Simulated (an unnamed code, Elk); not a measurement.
# Energy-loss spectra of In2S (model structure) at finite momentum

What would EELS show for In2S (model structure) at finite q? The cell was made here by substitution or stacking, whether or not such a phase is known. It was built so: All Tl replaced by In in the P-3m1 structure of Tl2S. The cell is first relaxed with the unnamed code.

Program: Elk 11.2.3 (patched build). Level of theory: DFT, PBE, all-electron APW+lo, Dirac cores, scalar-relativistic bands, linear-response TDDFT with the ALDA kernel, finite momentum transfer. Results are calculated unless marked as measured.

## Step 1: Set-up

It takes space group P-3m1 (No. 164, trigonal). Conventional cell: a = 3.995 Å, b = 3.995 Å, c = 5.980 Å, α = 90.00°, β = 90.00°, γ = 120.00°. Nearest to In lie 3 S at 2.83 Å. Nearest to S lie 6 In at 2.83 Å. All Tl replaced by In in the P-3m1 structure of Tl2S. Farther neighbours and most contacts between anions are not listed.

## Step 2: Relaxation

Spectra hang on bond lengths, so the cell is first brought to its minimum.

This step: DFT, PBE, plane-wave PAW, default files, scalar-relativistic, relaxation (unnamed code).

Contents of input.yaml:

```yaml
crystal:
  lattice:
    - [3.99463291, 0.0, 0.0]
    - [-1.99731646, 3.45945358, 0.0]
    - [0.0, 0.0, 5.98044219]
  atoms:
    - { symbol: In, position: [0.66666667, 0.33333333, 0.2742] }
    - { symbol: In, position: [0.33333333, 0.66666667, 0.7258] }
    - { symbol: S, position: [0.0, 0.0, 0.0] }
kpoints:
  mp_grid: { grid: [7, 7, 4] }
scf:
  occupations: { method: fermi_dirac, width: 0.05 }
hamiltonian:
  xc: pbe
output:
  forces: true
  stress: true
relax:
  f_tol: 0.02
  max_steps: 50
  cell: {}
```

On the command line:

```bash
$ dft run input.yaml --threads 2 --pin off --max-ram 5120MiB --backend cpu --events-out ev --progress --plain --runs-dir out
```

Numbers of over 12 decimals in the logs are rounded to 6 here.

Output:

```text
Engine: dft, aarch64-unknown-linux-gnu
Pseudopotentials: kind: paw
Pseudopotential: In, paw, valence charge 13, recommended cutoff 420 eV (normal), In.paw
Pseudopotential: S, paw, valence charge 6, recommended cutoff 420 eV (normal), S.paw
Functional definition: PBE
  parameter kappa = 0.804
  parameter beta = 0.066725
  exchange = pbe_x(kappa = kappa, mu = beta*pi^2/3)
[...]
cell:  # Å, volume = 81.2328 Å³
    - [4.072529, 2.943043442680157e-9, 4.459224666821484e-18]
    - [-2.036264, 3.526913, -4.459224663100465e-18]
    - [6.675991496513994e-18, -3.8543854747547795e-18, 5.655519]
  atoms:
    - { symbol: In, position: [0.666667, 0.333333, 0.291871] }
    - { symbol: In, position: [0.333333, 0.666667, 0.708129] }
    - { symbol: S, position: [0, 0, 1.9337739260345095e-19] }
[key lines of the parts left out:]
SCF converged after 6 iterations
Free energy (F): -12098.652791 eV
Fermi energy:    8.115150 eV
P = ⅓ Tr σ = -0.0091 GPa (-0.091 kbar)
```

The job ended after 7.2 s (2 threads of Arm Neoverse V2, shared host; peak memory 0.36 GiB; 13 s of CPU time).

Relaxation path:

| step | energy less that of the first step (eV) | largest force component (eV/Å) | pressure (GPa) | volume (Å³) |
| --- | --- | --- | --- | --- |
| 1 | 0.0000 | 0.3841 | 1.12 | 82.65 |
| 2 | -0.0264 | 0.2132 | -0.74 | 81.88 |
| 3 | -0.0411 | 0.0242 | -0.27 | 81.95 |
| 4 | -0.0470 | 0.0101 | -0.02 | 81.32 |
| 5 | -0.0474 | 0.0023 | 0.00 | 81.23 |
| 6* | -0.0472 | 0.0024 | -0.01 | 81.23 |

Relaxation steps marked * repeat the geometry before them on a plane-wave basis chosen anew for their cell, so energy and pressure can jump there.

The run keeps the 12 symmetry operations that it works with, so distortions that break them were not tested.

```csv
"conventional cell, symmetrised",before,after,change
a (Å),3.995,4.073,+2.0 %
b (Å),3.995,4.073,+2.0 %
c (Å),5.980,5.656,-5.4 %
volume (Å³/atom),27.55,27.08,-1.7 %
```

The atoms that moved most (Å, as changes of fractional coordinates times the final cell):

```
atom     dx     dy      dz  length
 In2  0.000  0.000  -0.100   0.100
 In1  0.000  0.000   0.100   0.100
```

Final coordinates:

```xyz
3
Lattice="4.0725 0.0000 0.0000 -2.0363 3.5269 0.0000 0.0000 0.0000 5.6555" Properties=species:S:1:pos:R:3 pbc="T T T"
In    2.0363    1.1756    1.6507
In    0.0000    2.3513    4.0048
S     0.0000    0.0000    0.0000
```

The relaxation ends with a largest force component of 0.0024 eV/Å and a pressure of -0.01 GPa.

## Step 3: Ground state

The self-consistent density comes first; it also tells whether there is a gap, which decides the occupations and the need for a Drude term.

This step: DFT, PBE, all-electron APW+lo, Dirac cores, scalar-relativistic bands, ground state (Elk 11.2.3 (patched build)).

Contents of elk.in:

```
tasks
  0
  120

xctype
  20

nempty
  10

lorbcnd
  .true.

rgkmax
  7.0

swidth
  0.0018375

maxscl
  100

epsengy
  1e-05

sppath
  './'

avec
  7.6959642375 0.0000000055 0.0000000000
  -3.8479821237 6.6649005336 0.0000000000
  0.0000000000 0.0000000000 10.6873825760

atoms
  2
  'In.in'
  2
  0.6666666667 0.3333333333 0.2918708287   0.000 0.000 0.000
  0.3333333333 0.6666666667 0.7081291713   0.000 0.000 0.000
  'S.in'
  1
  1.0000000000 0.0000000000 0.0000000000   0.000 0.000 0.000

ngridk
  6 6 4

vkloff
  0.0500 0.1500 0.2500
```

On the command line:

```bash
$ OMP_NUM_THREADS=2 elk
```

Output:

```text
┌─────────────────────────┐
│ Elk code version 11.2.3 │
└─────────────────────────┘

All units are atomic (Hartree, Bohr, etc.)

┌─────────────────────────────────────────────────┐
│ Ground-state run starting from atomic densities │
└─────────────────────────────────────────────────┘

Lattice vectors :
   7.695964238      0.5500000000E-08   0.000000000
  -3.847982124       6.664900534       0.000000000
   0.000000000       0.000000000       10.68738258

Reciprocal lattice vectors :
  0.8164260008      0.4713637721      -0.000000000
[...]
muffin-tins (core leakage)
  species : 1 (In)
[...]
atom 2                    :    47.23459114     (  0.1276291017E-03)
  species : 2 (S)
   atom 1                    :    14.44336302     (  0.6928657368E-04)
 total in muffin-tins        :    108.9125453
 total calculated charge     :    113.9992141
 total charge                :    114.0000000
 error                       :   0.7859134545E-03

┌──────────────────────────────┐
│ Self-consistent loop stopped │
└──────────────────────────────┘

Warning : core states of species 1 leak from the muffin-tin :   0.1276291017E-03

Wrote STATE.OUT
[key lines of the parts left out:]
total energy                :     -12165.737864753
```

Read-outs, printed or worked out from the files:

- total energy: -12166 Ha
- Fermi energy: 4.775 eV
- DOS at the Fermi level: 0.7545 states/eV/cell

There are states at the Fermi level within the smearing, so the occupations stay smeared.

## Step 4: Loss at finite momentum

At finite momentum transfer the loss function −Im 1/ε shows plasmons and single-particle transitions.

This step: DFT, PBE, all-electron APW+lo, Dirac cores, scalar-relativistic bands, linear-response TDDFT with the ALDA kernel, finite momentum transfer (Elk 11.2.3 (patched build)).

elk.in, as its differences from that of step 3:

```diff
@@ -1,4 +1,12 @@
 tasks
-  0
-  120
+  320
+
+fxctype
+  3
+
+gmaxrf
+  2
+
+vecql
+  0.0000000000 0.0000000000 0.2500000000
 
@@ -17,9 +25,7 @@
 swidth
-  0.0018375
+  0.0110248
 
-maxscl
-  100
-
-epsengy
-  1e-05
+wplot
+  400 100 0
+  0.0 1.10248
```

On the command line:

```bash
$ OMP_NUM_THREADS=2 elk
```

Output:

```text
┌─────────────────────────────────┐
│ Elk code version 11.2.3 started │
└─────────────────────────────────┘

Info(readinput): the functional depends on the density's gradient
 muffin-tin radial points multiplied by    2.00000
 (not where nrmtscf is given)

┌────────────────────┐
│ Current task : 320 │
└────────────────────┘

Info(tddftlr):
 Dielectric tensor written to EPSILON_TDDFT.OUT
 Inverse written to EPSINV_TDDFT.OUT
 q-vector (lattice coordinates) :
   0.000000000       0.000000000      0.2500000000
 q-vector length :   0.1469767097

┌──────────────────┐
│ Elk code stopped │
└──────────────────┘
```

This step gave:

```
centre of weight of the strongest loss peak in the window : 12.37 eV
```

|q| = 0.28 Å⁻¹. The momentum lies along (0.00, 0.00, 1.00); shown as far as the bands summed reach, 24 eV; sum at mesh points, not converged in k. Loss function −Im 1/ε(q,E), q = 0.28 Å⁻¹ against energy loss; read off at these points:

energy loss (eV), loss function −Im 1/ε(q,E), q = 0.28 Å⁻¹ and a bar:
```
     0.50       0.01 
     1.00       0.02 
     1.50       0.03 
     2.00       0.04 #
     2.50       0.05 #
     3.00       0.06 #
     3.50       0.08 #
     4.00       0.09 #
     4.50       0.13 ##
     5.00       0.16 ##
     5.50       0.18 ###
     6.00       0.20 ###
     6.50       0.28 ####
     7.00       0.35 #####
     7.50       0.34 #####
     8.00       0.39 ######
     8.50       0.46 #######
     9.00       0.54 ########
     9.50       0.65 ##########
    10.00       0.87 #############
    10.50       1.11 #################
    11.00       1.32 #####################
    11.50       1.54 ########################
    12.00       1.79 ############################
    12.50       1.92 ##############################
    13.00       1.72 ###########################
    13.50       1.52 ########################
    14.00       1.18 ##################
    14.50       0.87 ##############
    15.00       0.76 ############
    15.50       0.74 ###########
    16.00       0.75 ############
    16.50       0.79 ############
    17.00       0.86 #############
    17.50       0.92 ##############
    18.00       1.03 ################
    18.50       0.90 ##############
    19.00       0.77 ############
    19.50       0.75 ############
    20.00       0.80 ############
    20.50       0.87 ##############
    21.00       0.96 ###############
    21.15       0.97 ###############
    21.50       0.91 ##############
    22.00       0.78 ############
    22.50       0.66 ##########
    23.00       0.60 #########
    23.50       0.56 #########
```

The most distinct maxima of the loss function −Im 1/ε(q,E), q = 0.28 Å⁻¹ lie at 12.45 and 18.00 eV, the highest at 12.4 eV.

## Step 5: Loss at larger momentum

The inverse dielectric function at finite momentum is what electrons and inelastic X-rays measure.

This step: DFT, PBE, all-electron APW+lo, Dirac cores, scalar-relativistic bands, RPA, finite momentum transfer (Elk 11.2.3 (patched build)).

elk.in, as its differences from that of step 4:

```diff
@@ -4,3 +4,3 @@
 fxctype
-  3
+  1
 
@@ -10,3 +10,3 @@
 vecql
-  0.0000000000 0.0000000000 0.2500000000
+  1.5000000000 0.0000000000 0.0000000000
 
@@ -29,3 +29,3 @@
   400 100 0
-  0.0 1.10248
+  0.0 1.46997
```

On the command line:

```bash
$ OMP_NUM_THREADS=2 elk
```

Output:

```text
┌─────────────────────────────────┐
│ Elk code version 11.2.3 started │
└─────────────────────────────────┘

Info(readinput): the functional depends on the density's gradient
 muffin-tin radial points multiplied by    2.00000
 (not where nrmtscf is given)

┌────────────────────┐
│ Current task : 320 │
└────────────────────┘

Info(tddftlr):
 Dielectric tensor written to EPSILON_TDDFT.OUT
 Inverse written to EPSINV_TDDFT.OUT
 q-vector (lattice coordinates) :
   1.500000000       0.000000000       0.000000000
 q-vector length :    1.414091315

┌──────────────────┐
│ Elk code stopped │
└──────────────────┘
```

|q| = 2.67 Å⁻¹. The momentum lies along (0.87, 0.50, 0.00); shown as far as the bands summed reach, 24 eV; sum at mesh points, not converged in k. Table of loss function −Im 1/ε(q,E), q = 2.67 Å⁻¹ by energy loss; read off at these points:

```csv
energy loss (eV),"loss function −Im 1/ε(q,E), q = 2.67 Å⁻¹"
0.50,0.00344
1.00,0.00656
1.50,0.00709
2.00,0.0117
2.50,0.0165
3.00,0.0166
3.50,0.0236
4.00,0.0285
4.50,0.0356
5.00,0.0328
5.50,0.0395
6.00,0.0384
6.50,0.0418
7.00,0.0490
7.50,0.0520
8.00,0.0602
8.50,0.0592
9.00,0.0624
9.50,0.0579
10.00,0.0643
10.50,0.0706
11.00,0.0688
11.50,0.0695
12.00,0.0756
12.50,0.0754
13.00,0.0736
13.50,0.0752
14.00,0.0818
14.50,0.0915
15.00,0.109
15.50,0.123
16.00,0.133
16.50,0.143
17.00,0.137
17.50,0.150
18.00,0.149
18.50,0.147
19.00,0.168
19.50,0.178
20.00,0.178
20.50,0.176
21.00,0.185
21.50,0.190
21.60,0.191
22.00,0.179
22.50,0.174
23.00,0.179
23.50,0.191
```

The loss function −Im 1/ε(q,E), q = 2.67 Å⁻¹ has its highest peak at 21.6 eV.

## Step 6: Outcome

```yaml
centre_of_weight_of_the_strongest_loss_peak_in_the_window: 12.4 eV
```

In words: At q = 0.28 Å⁻¹ the loss function has distinct maxima near 12.5 eV, 18.0 eV and 21.2 eV. Heights and fine structure depend on the k-mesh and the broadening typed. The window ends at 24 eV, and stronger loss can lie above it. Besides steps told in other documents, this task had 2 runs with a known fault of program or setting; those not told in a step above aren't shown.

[Machine, clock and banner lines and Python warnings are left out of the logs.]

[Logs are printed without paths, hosts, clocks, repeated set-up lines and the standing remarks that a program may print on its own settings, such as how far it seeks lower states.]

[Hosts, paths, dates, database ids (printed as entryN), source tags and the programs' standing remarks are cut or masked in the printed files.]
